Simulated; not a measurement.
# Where Mg_V puts its levels in the gap of LiMgVO4 (Cmcm)

Aim: at which Fermi levels does Mg_V in LiMgVO4 (Cmcm) change its charge? The model is a cell of 56 host atoms with 1 V taken out and 1 Mg put in.

Main program and level: unnamed code; place-levels on PBEsol runs: charge-transition levels and formation energies with image-charge correction and potential alignment at the atomic sites.

Report form: the programs' logs are mostly left out.

**1. Set-up**

The cell holds 56 atoms: 8 Li, 9 Mg, 7 V and 32 O. Cell: a = 10.594 Å, b = 8.385 Å, c = 10.248 Å, α = 68.5°, β = 47.4°, γ = 64.1°. It derives from LiMgVO4 (space group Cmcm). Nearest the centre at fractional (0.698, 0.552, 0.448): Mg23 at 0.00 Å, O39 at 1.68 Å, O44 at 1.68 Å, O52 at 1.75 Å, O31 at 1.75 Å, Li7 at 2.64 Å, Li2 at 3.12 Å, Li3 at 3.12 Å.

Known beforehand: the electronic dielectric constant, (3.63, 3.69, 3.60), and the static one, (12.15, 8.58, 7.38), from a response run on this crystal (DFPT, PBEsol) at that run's own cell.

The cell's shortest repeat is 8.4 Å.

**2. Charge states**

Levels follow from differences of total energies between charge states, each relaxed by itself.

Each atom starts 0.05 Å or so off its site in a random direction: a symmetric start keeps its symmetry, and would miss off-centre moves and Jahn–Teller distortions. Forces are taken at one point at (¼, ¼, ¼). The cell holds 3 electrons more than the neutral one, with a uniform background that keeps it neutral on the whole.

The sampling was tested on the host first: at the k-points planned (1x1x1 shifted 0.25 0.25 0.25) its energy lies 0.001 eV an atom from the dense-mesh value, under the bound of 0.02 eV set for this test; that bounds the host's error, not the defect's.

One of the inputs; charge, spin and start change from state to state.

Input file qm3.relax/input.yaml:

```yaml
crystal:
  lattice:
    - [0.0, 8.5717248, 6.22503206]
    - [5.61714234, 0.0, 6.22503206]
    - [5.61714234, 8.5717248, 0.0]
  atoms:
    - { symbol: Li, position: [0.4561773, 0.2938227, 0.2061773] }
    - { symbol: Li, position: [0.4561773, 0.2938227, 0.7061773] }
    - { symbol: Li, position: [0.9561773, 0.7938227, 0.2061773] }
[... 1 atom line left out ...]
    - { symbol: Li, position: [0.0438227, 0.2061773, 0.2938227] }
[... 1 atom line left out ...]
    - { symbol: Li, position: [0.5438227, 0.7061773, 0.2938227] }
    - { symbol: Li, position: [0.5438227, 0.7061773, 0.7938227] }
    - { symbol: Mg, position: [0.0, 0.5, 0.0] }
    - { symbol: Mg, position: [0.0, 0.5, 0.5] }
[... 1 atom line left out ...]
    - { symbol: Mg, position: [0.5, 0.0, 0.5] }
[... 1 atom line left out ...]
    - { symbol: Mg, position: [0.25, 0.75, 0.75] }
    - { symbol: Mg, position: [0.75, 0.25, 0.25] }
    - { symbol: Mg, position: [0.75, 0.25, 0.75] }
[... 6 atom lines left out ...]
    - { symbol: V, position: [0.69765624, 0.55234376, 0.44765624] }
[... 2 atom lines left out ...]
    - { symbol: O, position: [0.35567399, 0.61446977, 0.88553023] }
    - { symbol: O, position: [0.85567399, 0.11446977, 0.38553023] }
[... 3 atom lines left out ...]
    - { symbol: O, position: [0.75754378, 0.49245622, 0.26235582] }
[... 7 atom lines left out ...]
    - { symbol: O, position: [0.86446977, 0.60567399, 0.39432601] }
[... 4 atom lines left out ...]
    - { symbol: O, position: [0.64432601, 0.38553023, 0.61446977] }
[... 7 atom lines left out ...]
    - { symbol: O, position: [0.51235582, 0.73764418, 0.50754378] }
    - { symbol: O, position: [0.13553023, 0.39432601, 0.10567399] }
[... 2 atom lines left out ...]
    - { symbol: O, position: [0.63553023, 0.89432601, 0.60567399] }
  supercell: [1, 1, 1]
  defects: [{ substitution: { at: 22, symbol: Mg } }]
total_charge: -3
basis:
  ecutwfc: 420
  xc_grid: 2
hamiltonian:
  xc: pbesol
kpoints:
  mp_grid: { grid: [1, 1, 1], shift: [0.25, 0.25, 0.25] }
scf:
  occupations: { method: fixed }
  max_iter: 60
output:
  forces: true
  charged_corrections: { epsilon: [3.63, 3.69, 3.6], static_epsilon: [12.15, 8.58, 7.38] }
relax:
  f_tol: 0.02
  max_steps: 80
  random_displacement: { amplitude: 0.05, seed: 8361 }
checkpoint:
  write: "../qm3.relax.run"
  compress: false
  write_wavefunctions: true
  write_every: 100000
```

On the command line:

```bash
dft run input.yaml --threads 4 --pin off --max-ram 7536MiB --backend cpu --events-out ev --progress --plain --runs-dir out
```

The relaxed structure is kept and the sampling changed to a 2×2×2 shifted mesh.

The run of this state that the levels use, under PBEsol:

Input file qm3.point/input.yaml:

```yaml
crystal:
  checkpoint: "../qm3.relax.run"
  host: checkpoint
total_charge: -3
basis:
  ecutwfc: 420
  xc_grid: 2
hamiltonian:
  xc: pbesol
kpoints:
  mp_grid: { grid: [2, 2, 2], shift: [0.5, 0.5, 0.5] }
scf:
  occupations: { method: fermi_dirac, width: 0.01 }
  max_iter: 60
output:
  forces: true
  eigenvalues: true
  charged_corrections:
    epsilon: [3.63, 3.69, 3.6]
    static_epsilon: [12.15, 8.58, 7.38]
    defect_position: [0.697656, 0.552344, 0.447656]
  eigenstates: { localisation: true }
  populations: true
checkpoint:
  read: "../qm3.relax.run"
  write: "../qm3.point.run"
  compress: false
  write_wavefunctions: false
  write_every: 100000
```

Relaxations under PBEsol at one point at (¼, ¼, ¼); times on 4 threads of Arm Neoverse V1, shared host:

```tsv
charge	moment (μB)	occupations	outcome	steps	largest displacement against the far atoms (Å)	time
−3	0	fixed	converged	12	1.01	96 s
−2	1	fixed	converged	14	0.91	5.2 min
−1	0	fixed	converged	7	0.25	79 s
0	1	fixed	converged	10	0.29	3.3 min
−1	2	fixed	converged	7	0.25	2.1 min
```

Single points under PBEsol at a 2×2×2 shifted mesh; times on 4 threads of Arm Neoverse V1, shared host:

```tsv
charge	moment (μB)	occupations	outcome	time
−3	0	fermi-dirac	converged	44 s
−2	1	fermi-dirac	converged	2.2 min
−1	0	fermi-dirac	converged	74 s
0	1	fermi-dirac	converged	2 min
−1	2	fermi-dirac	converged	2.1 min
```

Distances (Å) from Mg23 to the nearest atoms after relaxation with PBEsol:

```tsv
charge	moment (μB)	1.	2.	3.	4.	5.	6.
−3	0	O 1.89	O 1.89	O 1.89	O 1.89	Li 2.38	Li 2.38
−2	1	O 1.88	O 1.91	O 1.91	O 1.94	Li 2.49	Li 2.50
−1	0	O 1.92	O 1.92	O 1.92	O 1.92	Li 2.55	Li 3.14
−1	2	O 1.90	O 1.90	O 1.93	O 1.93	Li 2.51	Li 3.18
0	1	O 1.92	O 1.92	O 1.93	O 1.93	Li 2.71	Li 3.19
```

**3. Levels against the band edges, PBEsol**

A charged cell interacts with its images and the background, and its potential has another zero than the host's. place-levels removes the first by a point-charge model, screened by the static dielectric constant since the ions have relaxed around the charge, and the second by comparing potentials at atoms far from the defect.

The host is a run of the defect-free crystal in the same cutoffs, grids and k-points, so that basis and sampling errors cancel in part in the differences. Its band edges come from a run of the primitive cell that searches the zone for them. The host is run in a cell of 28 atoms on a matching mesh. Chemical potentials are energies per atom of V (bcc) and Mg (hcp), run with the same functional and cutoff.

Input file levels.point.yaml:

```yaml
host:
  run: host.point.run
  levels_from: { run: edges.point.run }
states: [qm3.point.run, qm2_M1.point.run, qm1.point.run, q0_M1.point.run, qm1_M2.point.run]
geometry_from:
  qm3.point.run: qm3.relax.run
  qm2_M1.point.run: qm2_M1.relax.run
  qm1.point.run: qm1.relax.run
  q0_M1.point.run: q0_M1.relax.run
  qm1_M2.point.run: qm1_M2.relax.run
  host.point.run: host.relax.run
chemical_potentials:
  V:
    energy: -2885.290595
    dataset: "<sha256 of the dataset>"
  Mg:
    energy: -1912.053531
    dataset: "<sha256 of the dataset>"
epsilon: [3.63, 3.69, 3.6]
static_epsilon: [12.15, 8.58, 7.38]
vertical:
  - { from: qm3.point.run, to: qm3.point_neutral.run }
  - { from: qm2_M1.point.run, to: qm2_M1.point_neutral.run }
  - { from: qm1.point.run, to: qm1.point_neutral.run }
  - { from: qm1_M2.point.run, to: qm1_M2.point_neutral.run }
```

On the command line:

```bash
dft place-levels levels.point.yaml -- --threads 4 --pin off --max-ram 7536MiB
```

The job ended after 0.6 s (4 threads of Arm Neoverse V1, shared host).

Under PBEsol the gap is 3.41 eV, (0/−1) 0.56, (−1/−2) 1.63, (−2/−3) 2.34 eV.

Levels between the charges placed, in eV above the valence top:

```tsv
	gap (eV)	(0/−1)	(−1/−2)	(−2/−3)
PBEsol	3.41	0.56	1.63	2.34
```

Corrections by state:

```tsv
charge	moment (μB)	image terms and alignment (eV)	band filling (eV)	ε used	over the lowest of its charge, as the program ranks them, band filling apart (eV)
0	1.0	0.000	-	-	0.000
−1	2.0	0.459	-	principal values (7.38, 8.58, 12.15)	0.000
−2	1.0	1.357	-	principal values (7.38, 8.58, 12.15)	0.000
−3	0.0	2.611	-	principal values (7.38, 8.58, 12.15)	0.000
−1	0.0	0.486	-	principal values (7.38, 8.58, 12.15)	0.646
```

The charged structures listed were also run neutral, and place-levels reads from each pair, by the potential or the spins, how wide the charge is by which they differ; that can be the carrier of either run.

```tsv
charge	rms radius (Å)	spread where it is widest against the cell (Å)	wide from (Å)	reading
−1	2.7	1.56	1.30	wide
−2	2.9	1.78	1.30	wide
−3	2.9	1.70	1.30	wide
```

The neutral runs of these pairs need not share the spin of the lowest neutral state, and very wide values only mean spread over the cell.

From the program's caveats on the states, each cut to its opening words:

- charge 0 (1 μB): its alignment with the host at atomic sites is doubtful: the mean over the far sites moves by -0.1273 eV from their farther parts to their nearer, more than [...]
- charge 0 (1 μB): its displacements don't fall off away from the defect: farther atoms stand 0.024 Å off the host's places
- charge −1 (2 μB): it parts from the run at its places by a charge that spreads by about 1.6 Å along one vector (1.3 Å or more is wide), by the spins about the atoms, where the [...]
- charge −1 (2 μB): its alignment with the host at atomic sites is doubtful: the mean over the far sites moves by -0.1026 eV from their farther parts to their nearer, more than [...]
- charge −1 (2 μB): its displacements don't fall off away from the defect: farther atoms stand 0.026 Å off the host's places
- charge −2 (1 μB): it parts from the run at its places by a charge that spreads by about 1.8 Å along one vector (1.3 Å or more is wide), by its potential at epsilon [3.63, 3.69, [...]
- charge −2 (1 μB): its alignment with the host at atomic sites is doubtful: the mean over the far sites moves by -0.0852 eV from their farther parts to their nearer, more than [...]
- charge −2 (1 μB): its displacements don't fall off away from the defect: farther atoms stand 0.051 Å off the host's places
- charge −3: it parts from the run at its places by a charge that spreads by about 1.7 Å along one vector (1.3 Å or more is wide), by its potential at epsilon [3.63, 3.69, [...]
- charge −3: its alignment with the host at atomic sites is doubtful: the mean over the far sites moves by -0.0607 eV from their farther parts to their nearer, more than [...]
- charge −3: its displacements don't fall off away from the defect: farther atoms stand 0.061 Å off the host's places
- charge −1: it parts from the run at its places by a charge that spreads by about 1.4 Å along one vector (1.3 Å or more is wide), by its potential at epsilon [3.63, 3.69, [...]
- charge −1: its alignment with the host at atomic sites is doubtful: the mean over the far sites moves by -0.0931 eV from their farther parts to their nearer, more than [...]
- charge −1: its displacements don't fall off away from the defect: farther atoms stand 0.02 Å off the host's places

Chemical potentials of the elements' reference phases, run alike. Formation energy by charge state (elemental references; gap 3.41 eV):

```tsv
charge	at valence top (eV)	at conduction bottom (eV)	correction included (eV)
0	8.60	8.60	0.00
−1	9.16	5.75	0.46
−2	10.79	3.96	1.36
−3	13.12	2.88	2.61
```

(Fermi level (eV), lowest formation energy (eV)): (0.00, 8.60), (0.31, 8.60), (0.62, 8.54), (0.93, 8.23), (1.24, 7.92), (1.55, 7.61), (1.86, 7.06), (2.17, 6.44), (2.48, 5.67), (2.79, 4.74), (3.10, 3.81), (3.41, 2.88)

**4. Effect of the sampling**

The relaxations' own energies give the levels at their sampling, for comparison.

Input file levels.relax_mesh.yaml:

```yaml
host:
  run: host.relax.run
  levels_from: { run: edges.relax.run }
states: [qm3.relax.run, qm2_M1.relax.run, qm1.relax.run, q0_M1.relax.run, qm1_M2.relax.run]
chemical_potentials:
  V:
    energy: -2885.290595
    dataset: "<sha256 of the dataset>"
  Mg:
    energy: -1912.053531
    dataset: "<sha256 of the dataset>"
```

On the command line:

```bash
dft place-levels levels.relax_mesh.yaml -- --threads 4 --pin off --max-ram 7536MiB
```

Wall time 0.19 s (4 threads).

Levels between neighbouring charges, in eV above the valence top:

```tsv
	gap (eV)	(0/−1)	(−1/−2)	(−2/−3)
one point at (¼, ¼, ¼)	3.41	0.57	1.64	2.31
a 2×2×2 shifted mesh	3.41	0.56	1.63	2.34
```

Going from one point at (¼, ¼, ¼) to a 2×2×2 shifted mesh moves the levels that carry no band-filling term by up to 0.03 eV and formation energies against the elements by up to 0.02 eV.

**5. place-levels, r2SCAN**

r2SCAN on the same structure is run to see how far the result rests on the functional, though not on the errors that semilocal functionals share; the sampling changes too, to one point at (¼, ¼, ¼), so differences hold both changes.

qm3.r2scan/input.yaml, as its differences from qm3.point/input.yaml of step 2:

```diff
@@ -5,8 +5,8 @@
 basis:
-  ecutwfc: 420
+  ecutwfc: 500
   xc_grid: 2
 hamiltonian:
-  xc: pbesol
+  xc: r2scan
 kpoints:
-  mp_grid: { grid: [2, 2, 2], shift: [0.5, 0.5, 0.5] }
+  mp_grid: { grid: [1, 1, 1], shift: [0.25, 0.25, 0.25] }
 scf:
@@ -24,4 +24,3 @@
 checkpoint:
-  read: "../qm3.relax.run"
-  write: "../qm3.point.run"
+  write: "../qm3.r2scan.run"
   compress: false
```

Wall time 28 s (4 threads); peak memory 1.6 GiB.

Input file levels.r2scan.yaml:

```yaml
host:
  run: host.r2scan.run
  levels_from: { run: edges.r2scan.run }
states: [qm3.r2scan.run, qm2_M1.r2scan.run, qm1.r2scan.run, q0_M1.r2scan.run, qm1_M2.r2scan.run]
geometry_from:
  qm3.r2scan.run: qm3.relax.run
  qm2_M1.r2scan.run: qm2_M1.relax.run
  qm1.r2scan.run: qm1.relax.run
  q0_M1.r2scan.run: q0_M1.relax.run
  qm1_M2.r2scan.run: qm1_M2.relax.run
  host.r2scan.run: host.relax.run
chemical_potentials:
  V:
    energy: -2917.064977
    dataset: "<sha256 of the dataset>"
  Mg:
    energy: -1926.408907
    dataset: "<sha256 of the dataset>"
```

On the command line:

```bash
dft place-levels levels.r2scan.yaml -- --threads 4 --pin off --max-ram 7536MiB
```

Elapsed: 0.35 s, on 4 threads.

Under r2SCAN the gap is 3.78 eV, (0/−1) 0.86, (−1/−2) 2.32, (−2/−3) 2.59 eV.

**6. Another choice**

In this try the input is made faulty on purpose, to show what that does.

Another version of the file is tried.

levels.try0.yaml is levels.point.yaml with these lines changed:

```diff
-states: [qm3.point.run, qm2_M1.point.run, qm1.point.run, q0_M1.point.run, qm1_M2.point.run]
+states: [qm3.relax.run, qm2_M1.point.run, qm1.point.run, q0_M1.point.run, qm1_M2.point.run]
-  qm3.point.run: qm3.relax.run
```

On the command line:

```bash
dft place-levels levels.try0.yaml -- --threads 4 --pin off --max-ram 7536MiB
```

Run time: 0.53 s. Hardware: 4 threads of Arm Neoverse V1, shared host.

The change: a state from another k-mesh.

No levels were formed: the file was rejected.

**7. Cost and result**

Levels between neighbouring charges, in eV above each run's own valence top:

```tsv
	gap (eV)	(0/−1)	(−1/−2)	(−2/−3)	CPU time a state at this stage (restarts are quicker than cold starts)
PBEsol, 2×2×2 shifted mesh	3.41	0.56	1.63	2.34	6.2 min
r2SCAN on PBEsol structures, (¼, ¼, ¼)	3.78	0.86	2.32	2.59	5.3 min
```

**8. What came out**

```json
{
 "gap of the host": "3.41 eV (PBEsol)",
 "level (0/minus 1)": "0.56 eV above the valence top",
 "level (minus 1/minus 2)": "1.63 eV above the valence top",
 "level (minus 2/minus 3)": "2.34 eV above the valence top",
 "lowest of the charges placed, just above the valence top (0.02 eV)": "0",
 "lowest of the charges placed, just below the conduction bottom (0.02 eV)": "−3",
 "lowest formation energy at mid-gap of the charges run, elemental references": "7.37 eV"
}
```

Of the charges placed (−3, −2, −1 and 0), the lowest changes at 0.56 eV (0/−1), 1.63 eV (−1/−2) and 2.34 eV (−2/−3) above the valence top, in a gap of 3.41 eV. (−2/−3) lies nearer to a band edge than the share of the finite-size correction in it (1.25 eV), and that correction holds for a localised charge alone. Charges above 0 and below −3 were not placed, so these runs say nothing of levels that involve them. States placed: 0 at 1 μB; −1 at 2 μB and 0 μB; −2 at 1 μB; −3 at 0 μB. Other spin states or structures, where not listed, weren't placed. Corrections reach 2.6 eV, so the cell is small for these charges and their levels are rough. Going from one point at (¼, ¼, ¼) to a 2×2×2 shifted mesh moves the levels that carry no band-filling term by up to 0.03 eV and formation energies against the elements by up to 0.02 eV. The program doubts the alignment of potentials for at least one state, a sign that the cell is small. Keep in mind: the images are only 8.4 Å apart; PBEsol makes the gap too small and tends to spread out bound carriers; where a gas molecule sets a chemical potential or the host's formation energy, its binding is uncorrected.

[Logs are printed without paths, hosts, clocks, repeated set-up lines and the standing remarks that a program may print on its own settings, such as how far it seeks lower states.]

[Hosts, paths, dates, database ids (printed as entryN), source tags and the programs' standing remarks are cut or masked in the printed files.]

[Where a table of states has a column of steps, it counts the stored structures, which are thinned; the runs took as many ionic steps or more.]

[A defect's name tells the site on which it was built; relaxed atoms can leave that site.]

[For some hosts the program warned that the k-mesh of the response run may be too coarse for force constants and the static dielectric constant; such warnings are not shown here.]
